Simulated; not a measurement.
# Band extrema and thermoelectric coefficients of Ga2O3, part 2 of 5

Aim: where do the bands of Ga2O3 have their extrema, how heavy are electrons and holes, and what Seebeck coefficient follows?

DFT PBEsol, scalar-relativistic, plane waves, PAW; PAW set soft_1.

So far, gap on the ground-state mesh (eV): step 2 (a first look on a coarse mesh) 1.17.

**3. Relaxation**

Band edges move by tens of meV for each per cent of volume, so cell and ions are relaxed before anything is read from the bands.

Contents of input.yaml:

```yaml
crystal:
  lattice:
    - [1.410195, -4.697196, 0.0]
    - [1.410195, 4.697196, 0.0]
    - [0.0, 0.0, 7.284028]
  atoms:
    - { symbol: Ga, position: [0.248024, 0.751976, 0.75] }
    - { symbol: Ga, position: [0.751976, 0.248024, 0.25] }
    - { symbol: Ga, position: [0.0, 0.0, 0.0] }
    - { symbol: Ga, position: [0.0, 0.0, 0.5] }
    - { symbol: O, position: [0.363125, 0.636875, 0.425233] }
    - { symbol: O, position: [0.636875, 0.363125, 0.574767] }
    - { symbol: O, position: [0.636875, 0.363125, 0.925233] }
    - { symbol: O, position: [0.363125, 0.636875, 0.074767] }
    - { symbol: O, position: [0.107034, 0.892966, 0.25] }
    - { symbol: O, position: [0.892966, 0.107034, 0.75] }
kpoints:
  mp_grid: { grid: [8, 8, 4] }
hamiltonian:
  xc: pbesol
  pseudopotentials: { kind: paw, paw: { folder: soft_1 }, xc_functional: pbe }
scf:
  occupations: { method: gaussian, width: 0.02 }
output:
  forces: true
  stress: true
  eigenvalues: true
  write_density: true
  write_potential: true
  elf: true
  volumetric_format: npy
basis:
  ecutwfc: 600.0
relax:
  adjacent_minimum: "off"
  f_tol: 0.005
  max_steps: 80
  cell: { stress_tol: 0.05 }
```

Run with:

```
> dft run input.yaml --threads 8 --pin off --max-ram 16384MiB --backend cpu --events-out ev --progress --plain --runs-dir out
```

Numbers of over 12 decimals in the logs are rounded to 6 here.

Output:

```text
[...]
Crystal: 10 atoms, lattice volume = 96.498 Å³
Basis set: ecut = 600 eV, 3263 PW (Γ), exchange–correlation on 80×80×120 points (8 copies of the dense FFT grid, shifted against one another)
Bands: 54, of which v1, the nominal top of the filled ones, is band 44 counted from 1 (43 counted from 0)
Symmetry: 8 space group operations
[...]
k-points: 63 of 256
[...]
SCF iter   1: F=—  HF=-18341.245295 eV  |F-HF|=—  |Δ(HF+E_count)|=         —  Δρ=1.20e-1  dr2=5.38e0  ethr=3.10e-3  ⟨swp⟩=5.9  Hψ=11654  notcnv=0  defer=1
[...]
SCF iter   9: F=-18339.276593 eV  HF=-18339.276593 eV  |F-HF|=7.52e-9  |Δ(HF+E_count)|=   4.64e-8  Δρ=6.59e-6  dr2=4.39e-8  ethr=1.14e-10  ⟨swp⟩=12.2  Hψ=25956  notcnv=0
SCF 1 converged in 9 iterations: F = -18339.276593 eV  dr2 = 4.39e-8
[...]
relax step   1: F+E_penalty+E_count = -18339.27659266 eV  Δ(F+E_penalty+E_count) = +0.000e0 eV  max|allowed force component| = 1.462e-1 eV/Å  Δτ_max = 0.0000 Å  P = -7.820 GPa  Ω = 96.498 Å³  (9 SCF iters, dr2 threshold 1.00e-7 eV, accepted)
Crystal: 10 atoms, lattice volume = 94.072 Å³
Basis set: ecut = 600 eV, 3155 PW (Γ), exchange–correlation on 80×80×120 points (8 copies of the dense FFT grid, shifted against one another)
[...]
iter 1 solved again at ethr=1.45e-5 eV; its pass at ethr=3.10e-3 eV (dr2=1.28e-2 eV) is discarded
[...]
SCF iter   6: F=-18339.356191 eV  HF=-18339.356191 eV  |F-HF|=4.45e-8  |Δ(HF+E_count)|=   5.63e-7  Δρ=8.36e-6  dr2=5.67e-8  ethr=1.14e-9  ⟨swp⟩=9.6  Hψ=28757  notcnv=0
SCF 2 converged in 6 iterations: F = -18339.356191 eV  dr2 = 5.67e-8
[...]
relax step   2: F+E_penalty+E_count = -18339.35619096 eV  Δ(F+E_penalty+E_count) = -7.960e-2 eV  max|allowed force component| = 7.012e-2 eV/Å  Δτ_max = 0.0112 Å  P = -3.161 GPa  Ω = 94.072 Å³  energy of the carried Pulay correction = +2.028e-4 eV  (6 SCF iters, dr2 threshold 1.00e-6 eV, accepted)
Crystal: 10 atoms, lattice volume = 92.380 Å³
Basis set: ecut = 600 eV, 3083 PW (Γ), exchange–correlation on 80×80×120 points (8 copies of the dense FFT grid, shifted against one another)
[...]
SCF iter   6: F=-18339.372079 eV  HF=-18339.372079 eV  |F-HF|=2.72e-7  |Δ(HF+E_count)|=   1.43e-7  Δρ=2.52e-5  dr2=5.97e-7  ethr=1.14e-9  ⟨swp⟩=9.5  Hψ=28639  notcnv=0
SCF 3 converged in 6 iterations: F = -18339.372079 eV  dr2 = 5.97e-7
[...]
relax step   3: F+E_penalty+E_count = -18339.37207916 eV  Δ(F+E_penalty+E_count) = -1.589e-2 eV  max|allowed force component| = 5.008e-2 eV/Å  Δτ_max = 0.0052 Å  P = +0.489 GPa  Ω = 92.380 Å³  energy of the carried Pulay correction = +3.472e-4 eV  (6 SCF iters, dr2 threshold 1.00e-6 eV, accepted)
[...]
relax step   4: F+E_penalty+E_count = -18339.37297645 eV  Δ(F+E_penalty+E_count) = -8.973e-4 eV  max|allowed force component| = 3.266e-2 eV/Å  Δτ_max = 0.0042 Å  P = +0.101 GPa  Ω = 92.504 Å³  energy of the carried Pulay correction = +3.366e-4 eV  (4 SCF iters, dr2 threshold 1.00e-6 eV, accepted)
[...]
relax step   5: F+E_penalty+E_count = -18339.37308566 eV  Δ(F+E_penalty+E_count) = -1.092e-4 eV  max|allowed force component| = 1.853e-2 eV/Å  Δτ_max = 0.0018 Å  P = +0.079 GPa  Ω = 92.492 Å³  energy of the carried Pulay correction = +3.376e-4 eV  (4 SCF iters, dr2 threshold 1.47e-7 eV, accepted)
[...]
relax step   6: F+E_penalty+E_count = -18339.37316080 eV  Δ(F+E_penalty+E_count) = -7.514e-5 eV  max|allowed force component| = 4.365e-3 eV/Å  Δτ_max = 0.0012 Å  P = +0.014 GPa  Ω = 92.494 Å³  energy of the carried Pulay correction = +3.374e-4 eV  (4 SCF iters, dr2 threshold 8.55e-8 eV, accepted)
[...]
relax step   7: F+E_penalty+E_count = -18339.37319010 eV  Δ(F+E_penalty+E_count) = -2.930e-5 eV  max|allowed force component| = 1.760e-3 eV/Å  Δτ_max = 0.0009 Å  P = -0.001 GPa  Ω = 92.481 Å³  energy of the carried Pulay correction = +3.385e-4 eV  (6 SCF iters, dr2 threshold 8.38e-9 eV, accepted)
[...]
SCF iter   4: F=-18339.372877 eV  HF=-18339.372877 eV  |F-HF|=1.09e-11  |Δ(HF+E_count)|=  3.93e-10  Δρ=2.75e-7  dr2=3.07e-11  ethr=1.00e-12  ⟨swp⟩=4.3  Hψ=18052  notcnv=0
SCF 8 converged in 4 iterations: F = -18339.372877 eV  dr2 = 3.07e-11
relax step   8: F+E_penalty+E_count = -18339.37287707 eV  Δ(F+E_penalty+E_count) = +3.130e-4 eV  max|allowed force component| = 1.684e-3 eV/Å  Δτ_max = 0.0000 Å  P = -0.002 GPa  Ω = 92.481 Å³  stress off target by 1.28e-2 GPa  SCF on the basis re-selected at this cell (its energy is not comparable with the rows above)  (4 SCF iters)
basis re-selected at this cell: Δ(F+E_penalty+E_count) = +3.130e-4 eV, ΔP = -0.002 GPa vs the last step (what re-selecting the basis moved, of the pressure what is left beyond the Pulay correction that the steps carried, after the strain that the cell walked since its last selection, with what the two solves' SCF thresholds leave and, on support functions, any second-order correction that the steps lacked; it is no m [...]
SCF converged after 4 iterations
Free energy (F): -18339.372877 eV
[...]
Internal energy: -18339.372877 eV  (E = F + TS)
E sigma→0 (E₀):  -18339.372877 eV
Fermi energy:    11.223499 eV
[...]
--- Forces (eV/Å), atoms counted from 1 ---
  atom   1  Ga    -0.00000000    -0.00168391     0.00000000
  atom   2  Ga     0.00000000     0.00168391    -0.00000000
  atom   3  Ga    -0.00000000    -0.00000000     0.00000000
  atom   4  Ga    -0.00000000    -0.00000000     0.00000000
  atom   5  O     -0.00000000    -0.00153934     0.00145644
  atom   6  O      0.00000000     0.00153934    -0.00145644
  atom   7  O      0.00000000     0.00153934     0.00145644
  atom   8  O     -0.00000000    -0.00153934    -0.00145644
  atom   9  O      0.00000000     0.00137861    -0.00000000
  atom  10  O     -0.00000000    -0.00137861     0.00000000
  max |Σ_I F_I| component: 1.37e-17 eV/Å
--- Stress (GPa, compression-positive) ---
        0.010957      -0.000000      -0.000000
       -0.000000      -0.004538      -0.000000
       -0.000000      -0.000000      -0.012802
  P = ⅓ Tr σ = -0.0021 GPa (-0.021 kbar)
--- Band table (eV; the first three rows and the last of 63) ---
  k-point 0: bands = [... 40 lower, 9.5529, 9.5959, 9.9304, 10.4379, 11.9677, 14.7758, 16.6502, 17.9166, ... 6 higher]
  k-point 1: bands = [... 40 lower, 9.5415, 9.5865, 9.6187, 9.9102, 12.6994, 14.6021, 16.6059, 17.8767, ... 6 higher]
  k-point 2: bands = [... 40 lower, 9.5896, 9.5896, 9.6049, 9.6049, 13.8192, 13.8192, 17.0625, 17.0625, ... 6 higher]
  k-point 62: bands = [... 40 lower, 9.6844, 9.6844, 9.8090, 9.8090, 14.9550, 14.9550, 16.2233, 16.2233, ... 6 higher]
--- Relaxed structure (7 steps of the walk, 7 accepted, 1 SCFs on fresh bases) ---
  F+E_penalty+E_count = -18339.37287707 eV   max|allowed force component| = 1.684e-3 eV/Å   (the final SCF, on the basis selected at the relaxed cell)
  cell:  # Å, volume = 92.4808 Å³
    - [1.394417, -4.637851, 8.088556881673719e-18]
    - [1.394417, 4.637851, -8.088556881673719e-18]
    - [0, -1.2543073528484668e-17, 7.150099]
  atoms:
    - { symbol: Ga, position: [0.248360, 0.751640, 0.75] }
    - { symbol: Ga, position: [0.751640, 0.248360, 0.25] }
    - { symbol: Ga, position: [0, 0, 0] }
    - { symbol: Ga, position: [0, 0, 0.5] }
    - { symbol: O, position: [0.361811, 0.638189, 0.425783] }
    - { symbol: O, position: [0.638189, 0.361811, 0.574217] }
    - { symbol: O, position: [0.638189, 0.361811, 0.925783] }
    - { symbol: O, position: [0.361811, 0.638189, 0.074217] }
    - { symbol: O, position: [0.105324, 0.894676, 0.25] }
    - { symbol: O, position: [0.894676, 0.105324, 0.75] }
```

Elapsed: 40 s, on 8 threads of Arm Neoverse V1, shared host; peak memory 1 GiB; 5.1 min of CPU time.

Step by step:

```
step  energy less that of the first step (eV)  largest force component (eV/Å)  pressure (GPa)  volume (Å³)
   1                                   0.0000                          0.1462           -7.82        96.50
   2                                  -0.0796                          0.0701           -3.16        94.07
   3                                  -0.0955                          0.0501            0.49        92.38
   4                                  -0.0964                          0.0327            0.10        92.50
   5                                  -0.0965                          0.0185            0.08        92.49
   6                                  -0.0966                          0.0044            0.01        92.49
   7                                  -0.0966                          0.0018            0.00        92.48
  8*                                  -0.0963                          0.0017            0.00        92.48
```

Relaxation steps marked * repeat the geometry before them on a plane-wave basis chosen anew for their cell, so energy and pressure can jump there.

Forces are held to the 8 operations that the run works with; a distortion that breaks them can't arise in this run.

```
conventional cell, symmetrised  before  after  change
                         a (Å)   2.820  2.789  -1.1 %
                         b (Å)   9.394  9.276  -1.3 %
                         c (Å)   7.284  7.150  -1.8 %
              volume (Å³/atom)    9.65   9.25  -4.2 %
```

The atoms that moved most (Å, as changes of fractional coordinates times the final cell):

```
atom     dx      dy      dz  length
 O10  0.000  -0.016   0.000   0.016
  O9  0.000   0.016   0.000   0.016
  O8  0.000   0.012  -0.004   0.013
  O7  0.000  -0.012   0.004   0.013
  O5  0.000   0.012   0.004   0.013
  O6  0.000  -0.012  -0.004   0.013
```

Numbers from this step:

- free energy: -18339.3729 eV
- pressure: -0.002128 GPa
- energy per atom: -1833.9373 eV
- volume per atom: 9.248 Å³/atom
- VBM k: 0, 0.125, 0
- gap on the ground-state mesh: 1.489 eV
- direct gap on the ground-state mesh: 1.530 eV

ELF in the bc plane of the conventional cell at fractional x = 0.000, with atoms of Ga and O within 0.2 Å of it. It is the smooth field of the valence electrons, not physical close to the nuclei.

Ten even steps from '_' (0.02) to '@' (0.84), each cell a mean:
```
____....____..==##%%##==..::**%%##%%@@++______....__
........______..::--::..__--##%%++##@@++____..::::..
..................________::**@@%%@@%%--..--**##**--
--____......____....________--**##**==..::**%%%%@@##
==____....______....__________..........--%%##++%%%%
--____....______....________..::----::..--##%%##%%%%
::..__..............______..++%%%%%%**::..++%%@@%%++
....................______::##@@##%%%%==__..==++--::
__......______::==++==::..::##%%++##@@++______....__
____....____..**@@@@%%**::::++%%%%@@@@==______....__
____..______::%%@@##%%%%==..::**%%%%**::______....__
....::::..__::%%%%++##%%++..__..::--....____........
::++####==....**@@%%@@%%==________..................
++@@@@%%%%==..--**##**==..________....____....____..
##@@**++%%**..........__________....______....____::
**@@####%%++....------::________....______....____..
--##@@%%**::..==%%%%%%**::________..............__..
..--====::__::##@@##%%%%==..____....................
__......____--%%%%++##%%==....--++++--..______....__
____..______::%%@@@@@@##--..==##@@@@%%--______....__
```
Columns run along b (9.3 Å), rows up along c (7.2 Å), edges of the conventional cell, whose origin can differ from the input's. Atoms in or near the plane, at fractional coordinates: Ga at (0.75, 0.25), Ga at (0.25, 0.75), Ga at (0.00, 0.50), Ga at (0.00, 0.00), O at (0.64, 0.93), O at (0.36, 0.07), O at (0.36, 0.43), O at (0.64, 0.57), O at (0.89, 0.75), O at (0.11, 0.25).

Electrostatic potential energy in the bc plane of the conventional cell at fractional x = 0.000, with atoms of Ga and O within 0.2 Å of it. With pseudopotentials it is smooth inside the atoms' cores, unlike the true potential.

Ten even steps from '_' (-29 eV) to '@' (47 eV), each cell a mean:
```
@@##==++++++++++++==++++++++==..____--++++++++==++@@
++====++++++==++++++++++++++==..____::++++++++====++
====++++==========++++++++++++--....==++++++++======
++++++====++%%**====++++++++++++====++++++==::..::==
++++++====%%@@@@++==++++++++++++++++++++++--______==
++++++====##@@%%++==++++++++++++++++++++++==______==
==++++++====++++==++++++++++++==----++++++++--::--==
======++++========++++++++++++::____--++++++++++====
##++==++++++++++++++++++++++==..____::++++++++====##
@@%%====++++++++==----++++++++::__..==++++++++==++@@
@@##==++++++++++..____--++++++++==++++++++++++==++@@
++====++++++++==______--++++++++++++++==++++++====++
========++++++++::....==++++++++++==========++++====
++--....--++++++++==++++++++++++++==++####====++++++
++..____..++++++++++++++++++++++++==##@@@@++==++++++
++::____::++++++++++++++++++++++++==##@@@@++==++++++
====::--==++++++==--==++++++++++++====++++====++++++
======++++++++==..____==++++++++++++========++++====
##++==++++++++==______--++++++++++++++++++++++====##
@@%%====++++++++::__..==++++++==----++++++++++==++@@
```
Columns run along b (9.3 Å; values clipped at the 3rd and 97th percentile), rows up along c (7.2 Å), edges of the conventional cell, whose origin can differ from the input's. Atoms in or near the plane, at fractional coordinates: Ga at (0.75, 0.25), Ga at (0.25, 0.75), Ga at (0.00, 0.50), Ga at (0.00, 0.00), O at (0.64, 0.93), O at (0.36, 0.07), O at (0.36, 0.43), O at (0.64, 0.57), O at (0.89, 0.75), O at (0.11, 0.25).

Valence density in the bc plane of the conventional cell at fractional x = 0.000, with atoms of Ga and O within 0.2 Å of it. It is the smooth field of the valence electrons, not physical close to the nuclei.

Ten steps, logarithmic in the rise over the least value, from '0' (0 e/Å³) to '9' (37 e/Å³), each cell a mean:
```
85100000122100246531000137
42100000000000246631000113
10000121000000135421001221
00001465200000012210024542
00002698310000000000135653
00001687310000001100125652
00001243100000123320013331
21000010000000245531001112
63100000111000246631000125
96200001233100135421000138
85100002465310012210000137
42100002565310000000000013
12221001454200000012110001
13443101122100000136520000
14664200000000000269841000
14553100111000000158731000
12332101233100000124310000
21110002465310000001100011
63100002565310001100000125
96200001454210123320000138
```
Columns run along b (9.3 Å), rows up along c (7.2 Å), edges of the conventional cell, whose origin can differ from the input's. Atoms in or near the plane, at fractional coordinates: Ga at (0.75, 0.25), Ga at (0.25, 0.75), Ga at (0.00, 0.50), Ga at (0.00, 0.00), O at (0.64, 0.93), O at (0.36, 0.07), O at (0.36, 0.43), O at (0.64, 0.57), O at (0.89, 0.75), O at (0.11, 0.25).

**4. Tight relaxation**

The runs that follow take small differences, which need a base closer to rest than an ordinary relaxation gives.

Contents of input.yaml:

```yaml
crystal:
  lattice:
    - [1.394416882, -4.6378513661, 0.0]
    - [1.394416882, 4.6378513661, 0.0]
    - [0.0, 0.0, 7.1500988873]
  atoms:
    - { symbol: Ga, position: [0.2483600137, 0.7516399863, 0.75] }
    - { symbol: Ga, position: [0.7516399863, 0.2483600137, 0.25] }
    - { symbol: Ga, position: [0.0, 0.0, 0.0] }
    - { symbol: Ga, position: [0.0, 0.0, 0.5] }
    - { symbol: O, position: [0.361811124, 0.638188876, 0.4257830861] }
    - { symbol: O, position: [0.638188876, 0.361811124, 0.5742169139] }
    - { symbol: O, position: [0.638188876, 0.361811124, 0.9257830861] }
    - { symbol: O, position: [0.361811124, 0.638188876, 0.0742169139] }
    - { symbol: O, position: [0.1053243998, 0.8946756002, 0.25] }
    - { symbol: O, position: [0.8946756002, 0.1053243998, 0.75] }
kpoints:
  mp_grid: { grid: [8, 8, 4] }
hamiltonian:
  xc: pbesol
  pseudopotentials: { kind: paw, paw: { folder: soft_1 }, xc_functional: pbe }
scf:
  occupations: { method: fixed }
output:
  forces: true
  stress: true
  eigenvalues: true
basis:
  ecutwfc: 600.0
relax:
  adjacent_minimum: "off"
  f_tol: 0.001
  max_steps: 60
  cell: { stress_tol: 0.01 }
```

Output:

```text
[...]
Crystal: 10 atoms, lattice volume = 92.481 Å³
Basis set: ecut = 600 eV, 3091 PW (Γ), exchange–correlation on 80×80×120 points (8 copies of the dense FFT grid, shifted against one another)
Bands: 54, of which v1, the nominal top of the filled ones, is band 44 counted from 1 (43 counted from 0)
Symmetry: 8 space group operations
[...]
k-points: 63 of 256
[...]
- { symbol: Ga, position: [0, 0, 0] }
    - { symbol: Ga, position: [0, 0, 0.500000] }
    - { symbol: O, position: [0.361810, 0.638190, 0.425809] }
    - { symbol: O, position: [0.638190, 0.361810, 0.574191] }
    - { symbol: O, position: [0.638190, 0.361810, 0.925809] }
    - { symbol: O, position: [0.361810, 0.638190, 0.074191] }
    - { symbol: O, position: [0.105298, 0.894702, 0.250000] }
    - { symbol: O, position: [0.894702, 0.105298, 0.750000] }
[key lines of the parts left out:]
SCF converged after 4 iterations
Free energy (F): -18339.372879 eV
Fermi energy:    10.479614 eV
P = ⅓ Tr σ = -0.0003 GPa (-0.003 kbar)
```

It took 19 s on 8 threads; peak memory 0.97 GiB.

Little changed from the start: no atom moved by 0.005 Å and no cell edge by 0.1 %.

Numbers from this step:

| Item | Value |
| --- | --- |
| pressure | -2.92e-4 GPa |
| gap on the ground-state mesh | 1.488 eV |

(Continued in part 3 of 5.)

[Launcher and loader lines and one remark on files are left out of these logs.]

[Logs are printed without paths, hosts, clocks, repeated set-up lines and the standing remarks that a program may print on its own settings, such as how far it seeks lower states.]

[Hosts, paths, dates, database ids (printed as entryN), source tags and the programs' standing remarks are cut or masked in the printed files.]
